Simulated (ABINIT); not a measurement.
# PbI2 (P-3m1): a self-consistent loop beyond G0W0, cycle by cycle, part 2 of 3

How far does self-consistency move the gap of PbI2 (P-3m1)?

ABINIT 10.8.3; PBE and many-body steps on it, plane waves. Known limits of the many-body steps: not at the basis limit; no spin-orbit coupling; coarse k mesh.

So far. Step 4 (G0W0): The gap on the mesh goes from 2.23 eV to 3.02 eV, a correction of +0.79 eV. Step 5 (QSGW, cycle 1): Against G0W0 in ABINIT (3×3×2 mesh, 181 bands, screening to 108.8 eV, Godby-Needs plasmon pole), the gap moves by +0.172 eV.

### Step 6. Screening, 3×3×2 mesh, 181 bands, screening to 108.8 eV

This step: RPA screening on PBE, plane waves, norm-conserving pseudopotentials.

File run.abi:

```
acell 3*1.0 Angstrom
rprim 
  4.554999999978 0.000000000005 0.000000000000
  -2.277499999993 3.944745714217 0.000000000000
  0.000000000000 0.000000000000 6.977000000000
ntypat 2
znucl 82 53
natom 3
typat 1 2 2
xred 
  0.000000000000 0.000000000000 0.000000000000
  0.333333333333 0.666666666667 0.265000000000
  0.666666666667 0.333333333333 0.735000000000
pp_dirpath "pseudos"
pseudos "Pb.upf, I.upf"
ecut 34
ngkpt 3 3 2
nshiftk 1
shiftk 0 0 0
kptopt 1
chksymbreak 0
istwfk *1
occopt 1
irdwfk 1
optdriver 3
nband 181
ecuteps 4
inclvkb 2
awtr 1
symchi 1
gwcalctyp 28
mbpt_sciss 1.199 eV
nqptdm 1
qptdm 
  0 0 0
indata_prefix "in"
outdata_prefix "out"
tmpdata_prefix "tmp"
```

Started as:

```bash
$ OMP_NUM_THREADS=1 mpirun -n 8 abinit run.abi > log
```

What it wrote:

```text
.Version 10.8.3 of ABINIT. v10.8.2 released Aug 2026.

 Symmetries : space group P-3 m 1 (#164); Bravais hP (primitive hexag.)
[... echo of the input left out ...]
== DATASET  1 ==================================================================
-   mpi_nproc: 8, omp_nthreads: 1 (-1 if OMP is not activated)

--- !DatasetInfo
iteration_state: {dtset: 1, }
dimensions: {natom: 3, nkpt: 6, mband: 181, nsppol: 1, nspinor: 1, nspden: 1, mpw: 8051, }
cutoff_energies: {ecut:  34.0, pawecutdg:  -1.0, }
electrons: {nelect:   7.20000000E+01, charge:   0.00000000E+00, occopt:   1.00000000E+00, tsmear:   1.00000000E-02, }

 SCREENING: Calculation of the susceptibility and dielectric matrices

 Based on a program developped by R.W. Godby, V. Olevano, G. Onida, and L. Reining.
 Incorporated in ABINIT by V. Olevano, G.-M. Rignanese, and M. Torrent.
.Using double precision arithmetic ; gwpc =  8

[... cell and pseudopotentials left out ...]
--------------------------------------------------------------------------------

 ==== K-mesh for the wavefunctions ====
 Number of points in the irreducible wedge :     6
[... list of points left out ...]
 Together with 12 symmetry operations and time-reversal symmetry
 yields    18 points in the full Brillouin Zone.

 ==== Q-mesh for the screening function ====
 Number of points in the irreducible wedge :     6
[... list of points left out ...]
 Together with 12 symmetry operations and time-reversal symmetry
 yields    18 points in the full Brillouin Zone.

 setmesh: FFT mesh size selected  =    27x   27x   48
          total number of points  =        34992

 vcoul_init : cutoff-mode = AUXILIARY_FUNCTION
 q-points for optical limit:   1
     1)      0.000010    0.000020    0.000030

 Dielectric matrix will be calculated only for some
 selected q points provided by the user through the input variables
 nqptdm and qptdm

- screening: taking advantage of time-reversal symmetry
- Maximum band index for partially occupied states nbvw = 36
- Remaining bands to be divided among processors   nbcw = 145
- Number of bands treated by each node ~18

 rdqps: reading QP wavefunctions of the previous step
        looking for file in_QPS
 file not found, 1st iteration initialized with KS eigenelements

 screening : performing a first self-consistency
 update of the energies in W by a scissor operator
 applying a scissor operator of [eV] :   1.199

 Number of electrons calculated from density =   72.0000; Expected =   72.0000
 average of density, n =  0.085106
 r_s =    1.4103
 omega_plasma =   28.1407 [eV]

 calculating chi0 at frequencies [eV] :
  1    0.000000E+00    0.000000E+00
  2    0.000000E+00    2.814074E+01

--------------------------------------------------------------------------------
  q-point number  1        q = ( 0.000000, 0.000000, 0.000000) [r.l.u.]
--------------------------------------------------------------------------------
[... chi0 elements left out ...]
 For q-point:  0.000010 0.000020 0.000030
  dielectric constant =   5.1029
  dielectric constant without local fields =   6.1914

  Average fulfillment of the sum rule on Im[epsilon] for q-point    1 :     65.79  [%]
[... wings left out ...]
== END DATASET(S) ==============================================================
================================================================================

 -outvars: echo values of variables after computation  --------
           etotal      0.0000000000E+00
            nband         181
             nkpt           6
          spgroup         164
 [... the other variables as echoed above ...]

 Calculation completed.
```

It took 17 s on 8 MPI ranks of AMD EPYC 9R45, shared host; peak memory 2.7 GiB.

Numbers from this step:

```yaml
eps_infinity_with_local_fields_on_this_mesh_along_the_program_s_q_direction: 5.103
the_same_without_local_fields: 6.191
plasma_frequency: 28.14 eV
plane_waves_in_the_screening_matrix: 311
```

This screening uses the functional's bands under a rigid shift, the mean opening of the cycle before.

### Step 7. Screening, 3×3×2 mesh, 181 bands, screening to 108.8 eV

This step: RPA screening on PBE from quasiparticle energies and orbitals, plane waves, norm-conserving pseudopotentials.

run.abi, as its differences from that of step 6:

```diff
@@ -30,7 +30,11 @@
 symchi 1
+irdqps 1
 gwcalctyp 28
-mbpt_sciss 1.199 eV
-nqptdm 1
+nqptdm 5
 qptdm 
-  0 0 0
+  0.3333333333 0.0000000000 0.0000000000
+  0.3333333333 0.3333333333 0.0000000000
+  0.0000000000 0.0000000000 0.5000000000
+  0.3333333333 0.0000000000 0.5000000000
+  0.3333333333 0.3333333333 0.5000000000
 indata_prefix "in"
```

File mrgscr.stdin:

```
2
merged
q0_SCR
out_SCR
1
```

Started as:

```bash
$ OMP_NUM_THREADS=1 mpirun -n 8 abinit run.abi > log; mrgscr < mrgscr.stdin
```

What it wrote:

```text
.Version 10.8.3 of ABINIT. v10.8.2 released Aug 2026.

 Symmetries : space group P-3 m 1 (#164); Bravais hP (primitive hexag.)
[... echo of the input left out ...]
== DATASET  1 ==================================================================
-   mpi_nproc: 8, omp_nthreads: 1 (-1 if OMP is not activated)

--- !DatasetInfo
iteration_state: {dtset: 1, }
dimensions: {natom: 3, nkpt: 6, mband: 181, nsppol: 1, nspinor: 1, nspden: 1, mpw: 8051, }
cutoff_energies: {ecut:  34.0, pawecutdg:  -1.0, }
[...]
q-point number  1        q = ( 0.333333, 0.000000, 0.000000) [r.l.u.]
--------------------------------------------------------------------------------
[... chi0 elements left out ...]
  Average fulfillment of the sum rule on Im[epsilon] for q-point    2 :     70.38  [%]

--------------------------------------------------------------------------------
  q-point number  2        q = ( 0.333333, 0.333333, 0.000000) [r.l.u.]
--------------------------------------------------------------------------------
[... chi0 elements left out ...]
  Average fulfillment of the sum rule on Im[epsilon] for q-point    3 :     67.47  [%]

 [... 3 further q-points ...]
```

The job ended after 14 s (8 MPI ranks; peak memory 2.4 GiB).

Numbers from this step:

- plasma frequency: 28.14 eV
- plane waves in the screening matrix: 311

This screening reads the quasiparticle levels of the cycle before.

### Step 8. QSGW, cycle 2

The corrected levels of the last cycle go back in.

This step: QSGW on PBE, plane waves, norm-conserving pseudopotentials.

run.abi, as its differences from that of step 7:

```diff
@@ -24,12 +24,10 @@
 irdwfk 1
-optdriver 3
+optdriver 4
 nband 181
-ecuteps 4
-inclvkb 2
-awtr 1
-symchi 1
-irdqps 1
 gwcalctyp 28
-nqptdm 5
-qptdm 
+ecutsigx 34
+symsigma 0
+nkptgw 6
+kptgw 
+  0.0000000000 0.0000000000 0.0000000000
   0.3333333333 0.0000000000 0.0000000000
@@ -39,2 +37,14 @@
   0.3333333333 0.3333333333 0.5000000000
+bdgw 
+  30 42
+  30 42
+  30 42
+  30 42
+  30 42
+  30 42
+ecuteps 4
+irdscr 1
+ppmodel 1
+irdqps 1
+rhoqpmix 0.3
 indata_prefix "in"
```

Started as:

```bash
$ OMP_NUM_THREADS=1 mpirun -n 8 abinit run.abi > log
```

What it wrote:

```text
.Version 10.8.3 of ABINIT. v10.8.2 released Aug 2026.

 Symmetries : space group P-3 m 1 (#164); Bravais hP (primitive hexag.)
[... echo of the input left out ...]
== DATASET  1 ==================================================================
-   mpi_nproc: 8, omp_nthreads: 1 (-1 if OMP is not activated)

--- !DatasetInfo
iteration_state: {dtset: 1, }
dimensions: {natom: 3, nkpt: 6, mband: 181, nsppol: 1, nspinor: 1, nspden: 1, mpw: 8051, }
cutoff_energies: {ecut:  34.0, pawecutdg:  -1.0, }
[...]
.  kptgw no:  4; Maximum DeltaE = (   0.069   0.001) for band index:  1
.  kptgw no:  5; Maximum DeltaE = (   0.078   0.000) for band index:  1
.  kptgw no:  6; Maximum DeltaE = (   0.083  -0.000) for band index:  1

== END DATASET(S) ==============================================================
================================================================================

 -outvars: echo values of variables after computation  --------
           etotal      0.0000000000E+00
            nband         181
             nkpt           6
          spgroup         164
 [... the other variables as echoed above ...]

 Calculation completed.
```

The job ended after 43 s (8 MPI ranks; peak memory 3.3 GiB; 5.7 min of CPU time).

This step gave:

```yaml
quasiparticle_gap_on_the_mesh: 3.323 eV
gap_of_the_density_functional_on_the_mesh: 2.233 eV
k_of_the_valence_top: 0, 0, 0.5
k_of_the_conduction_bottom: 0, 0, 0.5
least_direct_quasiparticle_gap_on_the_computed_points: 3.323 eV
```

Against the cycle before, the gap moves by +0.133 eV.

### Step 9. Screening, 3×3×2 mesh, 181 bands, screening to 108.8 eV

This step: RPA screening on PBE, plane waves, norm-conserving pseudopotentials.

File run.abi:

```
acell 3*1.0 Angstrom
rprim 
  4.554999999978 0.000000000005 0.000000000000
  -2.277499999993 3.944745714217 0.000000000000
  0.000000000000 0.000000000000 6.977000000000
ntypat 2
znucl 82 53
natom 3
typat 1 2 2
xred 
  0.000000000000 0.000000000000 0.000000000000
  0.333333333333 0.666666666667 0.265000000000
  0.666666666667 0.333333333333 0.735000000000
pp_dirpath "pseudos"
pseudos "Pb.upf, I.upf"
ecut 34
ngkpt 3 3 2
nshiftk 1
shiftk 0 0 0
kptopt 1
chksymbreak 0
istwfk *1
occopt 1
irdwfk 1
optdriver 3
nband 181
ecuteps 4
inclvkb 2
awtr 1
symchi 1
gwcalctyp 28
mbpt_sciss 1.305 eV
nqptdm 1
qptdm 
  0 0 0
indata_prefix "in"
outdata_prefix "out"
tmpdata_prefix "tmp"
```

What it wrote:

```text
.Version 10.8.3 of ABINIT. v10.8.2 released Aug 2026.

 Symmetries : space group P-3 m 1 (#164); Bravais hP (primitive hexag.)
[... echo of the input left out ...]
== DATASET  1 ==================================================================
-   mpi_nproc: 8, omp_nthreads: 1 (-1 if OMP is not activated)

--- !DatasetInfo
iteration_state: {dtset: 1, }
dimensions: {natom: 3, nkpt: 6, mband: 181, nsppol: 1, nspinor: 1, nspden: 1, mpw: 8051, }
cutoff_energies: {ecut:  34.0, pawecutdg:  -1.0, }
[...]
[... chi0 elements left out ...]
 For q-point:  0.000010 0.000020 0.000030
  dielectric constant =   5.0364
  dielectric constant without local fields =   6.1004

  Average fulfillment of the sum rule on Im[epsilon] for q-point    1 :     65.99  [%]
[... wings left out ...]
== END DATASET(S) ==============================================================
================================================================================

 -outvars: echo values of variables after computation  --------
           etotal      0.0000000000E+00
            nband         181
             nkpt           6
          spgroup         164
 [... the other variables as echoed above ...]

 Calculation completed.
```

Run time: 17 s. Hardware: 8 MPI ranks; peak memory 2.7 GiB; 2.2 min of CPU time.

This step gave:

* ε∞ with local fields, on this mesh, along the program's q direction: 5.036
* the same without local fields: 6.100
* plasma frequency: 28.14 eV
* plane waves in the screening matrix: 311

This screening uses the functional's bands under a rigid shift, the mean opening of the cycle before.

### Step 10. Screening, 3×3×2 mesh, 181 bands, screening to 108.8 eV

This step: RPA screening on PBE from quasiparticle energies and orbitals, plane waves, norm-conserving pseudopotentials.

run.abi, as its differences from that of step 9:

```diff
@@ -30,7 +30,11 @@
 symchi 1
+irdqps 1
 gwcalctyp 28
-mbpt_sciss 1.305 eV
-nqptdm 1
+nqptdm 5
 qptdm 
-  0 0 0
+  0.3333333333 0.0000000000 0.0000000000
+  0.3333333333 0.3333333333 0.0000000000
+  0.0000000000 0.0000000000 0.5000000000
+  0.3333333333 0.0000000000 0.5000000000
+  0.3333333333 0.3333333333 0.5000000000
 indata_prefix "in"
```

mrgscr.stdin is that of step 7.

Started as:

```bash
$ OMP_NUM_THREADS=1 mpirun -n 8 abinit run.abi > log; mrgscr < mrgscr.stdin
```

What it wrote:

```text
.Version 10.8.3 of ABINIT. v10.8.2 released Aug 2026.

 Symmetries : space group P-3 m 1 (#164); Bravais hP (primitive hexag.)
[... echo of the input left out ...]
== DATASET  1 ==================================================================
-   mpi_nproc: 8, omp_nthreads: 1 (-1 if OMP is not activated)

--- !DatasetInfo
iteration_state: {dtset: 1, }
dimensions: {natom: 3, nkpt: 6, mband: 181, nsppol: 1, nspinor: 1, nspden: 1, mpw: 8051, }
cutoff_energies: {ecut:  34.0, pawecutdg:  -1.0, }
[...]
q-point number  1        q = ( 0.333333, 0.000000, 0.000000) [r.l.u.]
--------------------------------------------------------------------------------
[... chi0 elements left out ...]
  Average fulfillment of the sum rule on Im[epsilon] for q-point    2 :     70.47  [%]

--------------------------------------------------------------------------------
  q-point number  2        q = ( 0.333333, 0.333333, 0.000000) [r.l.u.]
--------------------------------------------------------------------------------
[... chi0 elements left out ...]
  Average fulfillment of the sum rule on Im[epsilon] for q-point    3 :     67.55  [%]

 [... 3 further q-points ...]
```

Wall time 15 s (8 MPI ranks); peak memory 2.4 GiB; 1.9 min of CPU time.

This step gave:

```yaml
plasma_frequency: 28.14 eV
plane_waves_in_the_screening_matrix: 311
```

This screening reads the quasiparticle levels of the cycle before.

### Step 11. QSGW, cycle 3

This step: QSGW on PBE, plane waves, norm-conserving pseudopotentials.

run.abi, as its differences from that of step 10:

```diff
@@ -24,12 +24,10 @@
 irdwfk 1
-optdriver 3
+optdriver 4
 nband 181
-ecuteps 4
-inclvkb 2
-awtr 1
-symchi 1
-irdqps 1
 gwcalctyp 28
-nqptdm 5
-qptdm 
+ecutsigx 34
+symsigma 0
+nkptgw 6
+kptgw 
+  0.0000000000 0.0000000000 0.0000000000
   0.3333333333 0.0000000000 0.0000000000
@@ -39,2 +37,14 @@
   0.3333333333 0.3333333333 0.5000000000
+bdgw 
+  30 42
+  30 42
+  30 42
+  30 42
+  30 42
+  30 42
+ecuteps 4
+irdscr 1
+ppmodel 1
+irdqps 1
+rhoqpmix 0.3
 indata_prefix "in"
```

Started as:

```bash
$ OMP_NUM_THREADS=1 mpirun -n 8 abinit run.abi > log
```

What it wrote:

```text
.Version 10.8.3 of ABINIT. v10.8.2 released Aug 2026.

 Symmetries : space group P-3 m 1 (#164); Bravais hP (primitive hexag.)
[... echo of the input left out ...]
== DATASET  1 ==================================================================
-   mpi_nproc: 8, omp_nthreads: 1 (-1 if OMP is not activated)

--- !DatasetInfo
iteration_state: {dtset: 1, }
dimensions: {natom: 3, nkpt: 6, mband: 181, nsppol: 1, nspinor: 1, nspden: 1, mpw: 8051, }
cutoff_energies: {ecut:  34.0, pawecutdg:  -1.0, }
[...]
.  kptgw no:  4; Maximum DeltaE = (   0.023   0.001) for band index:  1
.  kptgw no:  5; Maximum DeltaE = (   0.017  -0.000) for band index:  1
.  kptgw no:  6; Maximum DeltaE = (   0.022   0.001) for band index:  1

== END DATASET(S) ==============================================================
================================================================================

 -outvars: echo values of variables after computation  --------
           etotal      0.0000000000E+00
            nband         181
             nkpt           6
          spgroup         164
 [... the other variables as echoed above ...]

 Calculation completed.
```

Wall time 43 s (8 MPI ranks); peak memory 3.3 GiB; 5.7 min of CPU time.

Numbers from this step:

- quasiparticle gap on the mesh: 3.357 eV
- gap of the density functional on the mesh: 2.233 eV
- k of the valence top: 0, 0, 0.5
- k of the conduction bottom: 0, 0, 0.5
- least direct quasiparticle gap on the computed points: 3.357 eV

Against the cycle before, the gap moves by +0.034 eV.

### Step 12. Screening, 3×3×2 mesh, 181 bands, screening to 108.8 eV

This step: RPA screening on PBE, plane waves, norm-conserving pseudopotentials.

File run.abi:

```
acell 3*1.0 Angstrom
rprim 
  4.554999999978 0.000000000005 0.000000000000
  -2.277499999993 3.944745714217 0.000000000000
  0.000000000000 0.000000000000 6.977000000000
ntypat 2
znucl 82 53
natom 3
typat 1 2 2
xred 
  0.000000000000 0.000000000000 0.000000000000
  0.333333333333 0.666666666667 0.265000000000
  0.666666666667 0.333333333333 0.735000000000
pp_dirpath "pseudos"
pseudos "Pb.upf, I.upf"
ecut 34
ngkpt 3 3 2
nshiftk 1
shiftk 0 0 0
kptopt 1
chksymbreak 0
istwfk *1
occopt 1
irdwfk 1
optdriver 3
nband 181
ecuteps 4
inclvkb 2
awtr 1
symchi 1
gwcalctyp 28
mbpt_sciss 1.328 eV
nqptdm 1
qptdm 
  0 0 0
indata_prefix "in"
outdata_prefix "out"
tmpdata_prefix "tmp"
```

What it wrote:

```text
.Version 10.8.3 of ABINIT. v10.8.2 released Aug 2026.

 Symmetries : space group P-3 m 1 (#164); Bravais hP (primitive hexag.)
[... echo of the input left out ...]
== DATASET  1 ==================================================================
-   mpi_nproc: 8, omp_nthreads: 1 (-1 if OMP is not activated)

--- !DatasetInfo
iteration_state: {dtset: 1, }
dimensions: {natom: 3, nkpt: 6, mband: 181, nsppol: 1, nspinor: 1, nspden: 1, mpw: 8051, }
cutoff_energies: {ecut:  34.0, pawecutdg:  -1.0, }
[...]
[... chi0 elements left out ...]
 For q-point:  0.000010 0.000020 0.000030
  dielectric constant =   5.0222
  dielectric constant without local fields =   6.0811

  Average fulfillment of the sum rule on Im[epsilon] for q-point    1 :     66.04  [%]
[... wings left out ...]
== END DATASET(S) ==============================================================
================================================================================

 -outvars: echo values of variables after computation  --------
           etotal      0.0000000000E+00
            nband         181
             nkpt           6
          spgroup         164
 [... the other variables as echoed above ...]

 Calculation completed.
```

It took 16 s on 8 MPI ranks; peak memory 2.7 GiB.

This step gave:

```yaml
eps_infinity_with_local_fields_on_this_mesh_along_the_program_s_q_direction: 5.022
the_same_without_local_fields: 6.081
plasma_frequency: 28.14 eV
plane_waves_in_the_screening_matrix: 311
```

This screening uses the functional's bands under a rigid shift, the mean opening of the cycle before.

### Step 13. Screening, 3×3×2 mesh, 181 bands, screening to 108.8 eV

This step: RPA screening on PBE from quasiparticle energies and orbitals, plane waves, norm-conserving pseudopotentials.

run.abi, as its differences from that of step 12:

```diff
@@ -30,7 +30,11 @@
 symchi 1
+irdqps 1
 gwcalctyp 28
-mbpt_sciss 1.328 eV
-nqptdm 1
+nqptdm 5
 qptdm 
-  0 0 0
+  0.3333333333 0.0000000000 0.0000000000
+  0.3333333333 0.3333333333 0.0000000000
+  0.0000000000 0.0000000000 0.5000000000
+  0.3333333333 0.0000000000 0.5000000000
+  0.3333333333 0.3333333333 0.5000000000
 indata_prefix "in"
```

mrgscr.stdin is that of step 10.

Started as:

```bash
$ OMP_NUM_THREADS=1 mpirun -n 8 abinit run.abi > log; mrgscr < mrgscr.stdin
```

What it wrote:

```text
.Version 10.8.3 of ABINIT. v10.8.2 released Aug 2026.

 Symmetries : space group P-3 m 1 (#164); Bravais hP (primitive hexag.)
[... echo of the input left out ...]
== DATASET  1 ==================================================================
-   mpi_nproc: 8, omp_nthreads: 1 (-1 if OMP is not activated)

--- !DatasetInfo
iteration_state: {dtset: 1, }
dimensions: {natom: 3, nkpt: 6, mband: 181, nsppol: 1, nspinor: 1, nspden: 1, mpw: 8051, }
cutoff_energies: {ecut:  34.0, pawecutdg:  -1.0, }
[...]
q-point number  1        q = ( 0.333333, 0.000000, 0.000000) [r.l.u.]
--------------------------------------------------------------------------------
[... chi0 elements left out ...]
  Average fulfillment of the sum rule on Im[epsilon] for q-point    2 :     70.51  [%]

--------------------------------------------------------------------------------
  q-point number  2        q = ( 0.333333, 0.333333, 0.000000) [r.l.u.]
--------------------------------------------------------------------------------
[... chi0 elements left out ...]
  Average fulfillment of the sum rule on Im[epsilon] for q-point    3 :     67.58  [%]

 [... 3 further q-points ...]
```

Run time: 15 s. Hardware: 8 MPI ranks; peak memory 2.4 GiB; 2 min of CPU time.

Numbers from this step:

```yaml
plasma_frequency: 28.14 eV
plane_waves_in_the_screening_matrix: 311
```

This screening reads the quasiparticle levels of the cycle before.

(Continued in part 3 of 3.)

[Paths, hosts, dates, memory and timing lines, banners, echoed tables and standing remarks are left out of the program output.]

[Logs are printed without paths, hosts, clocks, repeated set-up lines and the standing remarks that a program may print on its own settings, such as how far it seeks lower states.]

[Runs of the session that timed out or met a known fault of the program may be left out.]

[Hosts, paths, dates, database ids (printed as entryN), source tags and the programs' standing remarks are cut or masked in the printed files.]

[G0W0 gaps are taken among the corrected bands and points alone; a level outside them can change the order at an edge.]

[Where the unnamed code stands beside ABINIT at settings called matched, ABINIT's density can come from a denser mesh and the files from another edition; pairs whose starting gaps differed by over 0.03 eV were left out, so agreement reads better than it is.]
